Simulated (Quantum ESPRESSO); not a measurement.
# YN: band edges, effective masses and transport

Wanted: the gap, valleys, effective masses and constant-relaxation-time transport of YN.

Main program and level: Quantum ESPRESSO 7.5; DFT PBE, scalar-relativistic, plane waves, PseudoDojo norm-conserving pseudopotentials.

### Step 1. The structure

The structure is cubic, space group Fm-3m (No. 225). Conventional cell: a = 4.877 Å, b = 4.877 Å, c = 4.877 Å, α = 90.00°, β = 90.00°, γ = 90.00°. Y has 6 N at 2.44 Å nearest. Nearest to N lie 6 Y at 2.44 Å. Farther neighbours and most contacts between anions are not listed.

Structure file:

```cif
data_structure
_symmetry_space_group_name_H-M 'Fm-3m'
_symmetry_Int_Tables_number 225
_cell_length_a 4.8770
_cell_length_b 4.8770
_cell_length_c 4.8770
_cell_angle_alpha 90.000
_cell_angle_beta 90.000
_cell_angle_gamma 90.000
_cell_volume 116.00
loop_
_atom_site_label
_atom_site_type_symbol
_atom_site_symmetry_multiplicity
_atom_site_Wyckoff_symbol
_atom_site_fract_x
_atom_site_fract_y
_atom_site_fract_z
_atom_site_occupancy
Y1 Y 4 a 0.00000 0.00000 0.00000 1
N1 N 4 b 0.50000 0.00000 0.00000 1
```

### Step 2. A first look on a coarse mesh

A coarse mesh with broad smearing shows cheaply whether there is a gap and how far the cell is from rest. The later settings follow from it.

probe.in reads:

```
 &control
    calculation='scf',
    prefix='x',
    outdir='./tmp',
    pseudo_dir='./pseudo',
    tprnfor=.true.,
    tstress=.true.,
    verbosity='high',
 /
 &system
    ibrav=0,
    nat=2,
    ntyp=2,
    ecutwfc=84.0,
    occupations='smearing',
    smearing='gaussian',
    degauss=0.01,
 /
 &electrons
    conv_thr=1.0d-07,
    mixing_beta=0.7,
    electron_maxstep=100,
 /
ATOMIC_SPECIES
 Y      88.9058  Y.upf
 N      14.0070  N.upf
CELL_PARAMETERS angstrom
     0.000000000    2.438500000    2.438500000
     2.438500000    0.000000000    2.438500000
     2.438500000    2.438500000    0.000000000
ATOMIC_POSITIONS crystal
 Y      0.000000000   0.000000000   0.000000000
 N      0.500000000   0.500000000   0.500000000
K_POINTS automatic
 6 6 6 0 0 0
```

Run with:

```
$ OMP_NUM_THREADS=1 mpirun -n 4 pw.x -nk 4 -in probe.in > probe.out
```

Output:

```text
Program PWSCF v.7.5

     This program is part of the open-source Quantum ESPRESSO suite
     for quantum simulation of materials; please cite
         "P. Giannozzi et al., J. Phys.:Condens. Matter 21 395502 (2009);
         "P. Giannozzi et al., J. Phys.:Condens. Matter 29 465901 (2017);
         "P. Giannozzi et al., J. Chem. Phys. 152 154105 (2020);
     in publications or presentations arising from this work. More details at

     Message from routine setup:
     using ibrav=0 with symmetry is DISCOURAGED, use correct ibrav instead

     G-vector sticks info
     --------------------
     sticks:   dense  smooth     PW     G-vecs:    dense   smooth      PW
     Sum         967     967    295                20179    20179    3287

     Using Slab Decomposition

     bravais-lattice index     =            0
     lattice parameter (alat)  =       6.5168  a.u.
     unit-cell volume          =     195.7018 (a.u.)^3
     number of atoms/cell      =            2
     number of atomic types    =            2
     number of electrons       =        16.00
     number of Kohn-Sham states=           12
     kinetic-energy cutoff     =      84.0000  Ry
     charge density cutoff     =     336.0000  Ry
     scf convergence threshold =      1.0E-07
     mixing beta               =       0.7000
     number of iterations used =            8  plain     mixing
     Exchange-correlation= PBE
                           (   1   4   3   4   0   0   0)

     celldm(1)=   6.516833  celldm(2)=   0.000000  celldm(3)=   0.000000
     celldm(4)=   0.000000  celldm(5)=   0.000000  celldm(6)=   0.000000

     crystal axes: (cart. coord. in units of alat)
               a(1) = (   0.000000   0.707107   0.707107 )
               a(2) = (   0.707107   0.000000   0.707107 )
               a(3) = (   0.707107   0.707107   0.000000 )

     reciprocal axes: (cart. coord. in units 2 pi/alat)
               b(1) = ( -0.707107  0.707107  0.707107 )
               b(2) = (  0.707107 -0.707107  0.707107 )
               b(3) = (  0.707107  0.707107 -0.707107 )

     PseudoPot. # 1 for Y  read from file:
     ./pseudo/Y.upf
     Pseudo is Norm-conserving + core correction, Zval = 11.0
     Using radial grid of 1766 points,  6 beta functions with:
                l(1) =   0
                l(2) =   0
                l(3) =   1
                l(4) =   1
                l(5) =   2
                l(6) =   2

     PseudoPot. # 2 for N  read from file:
     ./pseudo/N.upf
     Pseudo is Norm-conserving + core correction, Zval =  5.0
     Using radial grid of 1058 points,  4 beta functions with:
                l(1) =   0
                l(2) =   0
                l(3) =   1
                l(4) =   1

     atomic species   valence    mass     pseudopotential
     Y                11.00    88.90580     Y ( 1.00)
     N                 5.00    14.00700     N ( 1.00)

     48 Sym. Ops., with inversion, found

                                    s                        frac. trans.

      isym =  1     identity

 cryst.   s( 1) = (     1          0          0      )
                  (     0          1          0      )
                  (     0          0          1      )

 cart.    s( 1) = (  1.0000000 -0.0000000  0.0000000 )
                  ( -0.0000000  1.0000000  0.0000000 )
                  ( -0.0000000  0.0000000  1.0000000 )

      isym =  2     180 deg rotation - cart. axis [0,0,1]

 cryst.   s( 2) = (     0          1         -1      )
                  (     1          0         -1      )
                  (     0          0         -1      )

 cart.    s( 2) = ( -1.0000000  0.0000000  0.0000000 )
                  (  0.0000000 -1.0000000  0.0000000 )
                  (  0.0000000 -0.0000000  1.0000000 )

      isym =  3     180 deg rotation - cart. axis [0,1,0]

 cryst.   s( 3) = (     0         -1          1      )
                  (     0         -1          0      )
                  (     1         -1          0      )

 cart.    s( 3) = ( -1.0000000 -0.0000000 -0.0000000 )
                  (  0.0000000  1.0000000 -0.0000000 )
                  (  0.0000000  0.0000000 -1.0000000 )

      isym =  4     180 deg rotation - cart. axis [1,0,0]

 cryst.   s( 4) = (    -1          0          0      )
                  (    -1          0          1      )
                  (    -1          1          0      )

 cart.    s( 4) = (  1.0000000  0.0000000 -0.0000000 )
                  ( -0.0000000 -1.0000000 -0.0000000 )
                  ( -0.0000000 -0.0000000 -1.0000000 )

      isym =  5     180 deg rotation - cart. axis [1,1,0]

 cryst.   s( 5) = (    -1          0          1      )
[...]
cart.    s( 5) = ( -0.0000000  1.0000000 -0.0000000 )
[...]
isym =  6     180 deg rotation - cart. axis [1,-1,0]

 cryst.   s( 6) = (     0         -1          0      )
[...]
cart.    s( 6) = (  0.0000000 -1.0000000 -0.0000000 )
[...]
isym =  7      90 deg rotation - cart. axis [0,0,-1]

 cryst.   s( 7) = (     0          1          0      )
[...]
cart.    s( 7) = (  0.0000000  1.0000000  0.0000000 )
[...]
isym =  8      90 deg rotation - cart. axis [0,0,1]

 cryst.   s( 8) = (     1          0         -1      )
[...]
cart.    s( 8) = ( -0.0000000 -1.0000000  0.0000000 )
[...]
isym =  9     180 deg rotation - cart. axis [1,0,1]

 cryst.   s( 9) = (    -1          1          0      )
[...]
cart.    s( 9) = (  0.0000000  0.0000000  1.0000000 )
[...]
isym = 10     180 deg rotation - cart. axis [-1,0,1]

 cryst.   s(10) = (     0          0         -1      )
[...]
cart.    s(10) = ( -0.0000000  0.0000000 -1.0000000 )
[...]
isym = 11      90 deg rotation - cart. axis [0,1,0]

 cryst.   s(11) = (     0          0          1      )
[...]
cart.    s(11) = ( -0.0000000 -0.0000000  1.0000000 )
[...]
isym = 12      90 deg rotation - cart. axis [0,-1,0]

 cryst.   s(12) = (     1         -1          0      )
[...]
cart.    s(12) = (  0.0000000 -0.0000000 -1.0000000 )
[...]
isym = 13     180 deg rotation - cart. axis [0,1,1]

 cryst.   s(13) = (     1          0          0      )
[...]
cart.    s(13) = ( -1.0000000  0.0000000 -0.0000000 )
[...]
isym = 14     180 deg rotation - cart. axis [0,1,-1]

[...]
18.0221  18.7069  18.7069  19.0884

     occupation numbers
     1.0000   1.0000   1.0000   1.0000   1.0000   1.0000   1.0000   1.0000
     0.0000   0.0000   0.0000   0.0000

          k = 0.2357 0.0000-0.0000 (  2569 PWs)   bands (ev):

   -28.4547  -8.4423  -8.2263  -8.2263  -0.0995  10.2718  11.9185  11.9185
    14.4054  16.9472  16.9473  17.3005

     occupation numbers
     1.0000   1.0000   1.0000   1.0000   1.0000   1.0000   1.0000   1.0000
     0.0000   0.0000   0.0000   0.0000

          k = 0.3536 0.1179-0.1179 (  2543 PWs)   bands (ev):

   -28.4035  -8.8455  -8.2894  -8.2855   0.3864   9.4471  10.9139  11.2371
    14.6440  18.1780  18.3008  18.7573

     occupation numbers
     1.0000   1.0000   1.0000   1.0000   1.0000   1.0000   1.0000   1.0000
     0.0000   0.0000   0.0000   0.0000

          k =-0.2357-0.4714 0.4714 (  2534 PWs)   bands (ev):

   -28.3620  -9.1516  -8.3819  -8.2905   0.8206   8.8805  10.2607  10.4347
    16.2134  18.3730  19.0095  20.3843

     occupation numbers
     1.0000   1.0000   1.0000   1.0000   1.0000   1.0000   1.0000   1.0000
     0.0000   0.0000   0.0000   0.0000

          k =-0.1179-0.3536 0.3536 (  2548 PWs)   bands (ev):

   -28.3723  -9.0829  -8.4262  -8.2286   0.8190   8.8441  10.1928  10.6080
    16.8466  17.8033  18.1594  19.7336

     occupation numbers
     1.0000   1.0000   1.0000   1.0000   1.0000   1.0000   1.0000   1.0000
     0.0000   0.0000   0.0000   0.0000

          k = 0.0000-0.2357 0.2357 (  2561 PWs)   bands (ev):

[...]
occupation numbers
[...]
k = 0.4714 0.0000-0.0000 (  2534 PWs)   bands (ev):

[...]
occupation numbers
[...]
k =-0.1179-0.5893 0.5893 (  2534 PWs)   bands (ev):

[...]
occupation numbers
[...]
k =-0.0000-0.4714 0.4714 (  2556 PWs)   bands (ev):

[...]
occupation numbers
[...]
k =-0.7071 0.0000 0.0000 (  2498 PWs)   bands (ev):

   -28.3326  -9.0095  -8.4750  -8.4750  -0.1891  10.8047  11.9127  11.9127
    12.4726  19.2048  19.5990  20.2611

     occupation numbers
     1.0000   1.0000   1.0000   1.0000   1.0000   1.0000   1.0000   1.0000
     0.1846   0.0000   0.0000   0.0000

          k =-0.2357-0.4714 0.7071 (  2543 PWs)   bands (ev):

   -28.3626  -8.9481  -8.5187  -8.3316   0.4754   9.5071  10.5860  10.9735
    15.0719  18.3592  19.0499  19.2874

     occupation numbers
     1.0000   1.0000   1.0000   1.0000   1.0000   1.0000   1.0000   1.0000
     0.0000   0.0000   0.0000   0.0000

          k =-0.1179-0.3536 0.5893 (  2542 PWs)   bands (ev):

   -28.3419  -8.9658  -8.6235  -8.3994   0.5174   9.5714  10.6018  10.6198
    16.5143  16.7143  19.6609  20.1051

     occupation numbers
     1.0000   1.0000   1.0000   1.0000   1.0000   1.0000   1.0000   1.0000
     0.0000   0.0000   0.0000   0.0000

          k =-0.7071 0.2357 0.0000 (  2536 PWs)   bands (ev):

   -28.3321  -8.8806  -8.6136  -8.5415   0.1820  10.5284  10.7308  10.9463
    14.7108  17.9997  19.6067  20.2706

     occupation numbers
     1.0000   1.0000   1.0000   1.0000   1.0000   1.0000   1.0000   1.0000
     0.0000   0.0000   0.0000   0.0000

     the Fermi energy is    12.3862 ev

!    total energy              =    -102.59649654 Ry
     estimated scf accuracy    <       0.00000006 Ry
     smearing contrib. (-TS)   =      -0.00010472 Ry
     internal energy E=F+TS    =    -102.59639182 Ry

     The total energy is F=E-TS. E is the sum of the following terms:
     one-electron contribution =      -7.30568581 Ry
     hartree contribution      =      12.53593406 Ry
     xc contribution           =     -22.18820260 Ry
     ewald contribution        =     -85.63843747 Ry

     convergence has been achieved in  12 iterations

     Forces acting on atoms (cartesian axes, Ry/au):

     atom    1 type  1   force =     0.00000000   -0.00000000   -0.00000000
     atom    2 type  2   force =    -0.00000000    0.00000000    0.00000000
     The non-local contrib.  to forces
     atom    1 type  1   force =     0.00000000    0.00000000    0.00000000
     atom    2 type  2   force =    -0.00000000    0.00000000    0.00000000
     The ionic contribution  to forces
     atom    1 type  1   force =     0.00000000    0.00000000    0.00000000
     atom    2 type  2   force =     0.00000000   -0.00000000    0.00000000
     The local contribution  to forces
     atom    1 type  1   force =     0.00000000    0.00000000    0.00000000
     atom    2 type  2   force =    -0.00000000   -0.00000000   -0.00000000
     The core correction contribution to forces
     atom    1 type  1   force =     0.00000000    0.00000000   -0.00000000
     atom    2 type  2   force =    -0.00000000    0.00000000   -0.00000000
     The Hubbard contrib.    to forces
     atom    1 type  1   force =     0.00000000    0.00000000    0.00000000
     atom    2 type  2   force =     0.00000000    0.00000000    0.00000000
     The SCF correction term to forces
     atom    1 type  1   force =     0.00000000    0.00000000    0.00000000
     atom    2 type  2   force =     0.00000000    0.00000000   -0.00000000

     Total force =     0.000000     Total SCF correction =     0.000000

     Computing stress (Cartesian axis) and pressure

          total   stress  (Ry/bohr**3)                   (kbar)     P=       30.42
   0.00020680  -0.00000000  -0.00000000           30.42       -0.00       -0.00
  -0.00000000   0.00020680  -0.00000000           -0.00       30.42       -0.00
  -0.00000000  -0.00000000   0.00020680           -0.00       -0.00       30.42

     kinetic stress (kbar)  18637.34      0.00      0.00
                                0.00  18637.34      0.00
                                0.00      0.00  18637.34

     local   stress (kbar)  -3832.61      0.00      0.00
                                0.00  -3832.61     -0.00
                                0.00     -0.00  -3832.61

     nonloc. stress (kbar)   8191.61     -0.00      0.00
                               -0.00   8191.61      0.00
                                0.00      0.00   8191.61

     hartree stress (kbar)   3141.00     -0.00      0.00
                               -0.00   3141.00      0.00
                                0.00      0.00   3141.00

     exc-cor stress (kbar)    673.87      0.00     -0.00
                                0.00    673.87     -0.00
                               -0.00     -0.00    673.87

     corecor stress (kbar)  -5323.23     -0.00     -0.00
                               -0.00  -5323.23     -0.00
                               -0.00     -0.00  -5323.23

     ewald   stress (kbar) -21457.56     -0.00      0.00
                               -0.00 -21457.56      0.00
                                0.00      0.00 -21457.56

     hubbard stress (kbar)      0.00      0.00      0.00
                                0.00      0.00      0.00
                                0.00      0.00      0.00

     DFT-D   stress (kbar)      0.00      0.00      0.00
[...]
XDM     stress (kbar)      0.00      0.00      0.00
[...]
dft-nl  stress (kbar)      0.00      0.00      0.00
                                0.00      0.00      0.00
                                0.00      0.00      0.00

     TS-vdW  stress (kbar)      0.00      0.00      0.00
                                0.00      0.00      0.00
                                0.00      0.00      0.00

     MDB     stress (kbar)      0.00      0.00      0.00
                                0.00      0.00      0.00
                                0.00      0.00      0.00

     3D-RISM stress (kbar)      0.00      0.00      0.00
                                0.00      0.00      0.00
                                0.00      0.00      0.00

     Writing all to output data dir ./tmp/x.save/ :
     XML data file, charge density, pseudopotentials, collected wavefunctions

   JOB DONE.
```

Wall time 2.2 s (4 MPI ranks of AMD EPYC 9R45 (Zen 5), shared host); peak memory 0.08 GiB.

A gap read on the k-mesh alone can miss the band edges.

Numbers from this step:

```
free energy                  : -1395.8964 eV
energy per atom              : -697.9479 eV
volume per atom              : 14.50 Å³
pressure                     : 3.042 GPa
gap on the ground-state mesh : 0.1728 eV
```

The cell starts compressed (3.0 GPa), and the mesh shows a gap of 0.17 eV.

(Part 1 of 4 ends here.)

[Launcher and loader lines and one remark on files are left out of these logs.]

[Logs are printed without paths, hosts, clocks, repeated set-up lines and the standing remarks that a program may print on its own settings, such as how far it seeks lower states.]

[Hosts, paths, dates, database ids (printed as entryN), source tags and the programs' standing remarks are cut or masked in the printed files.]
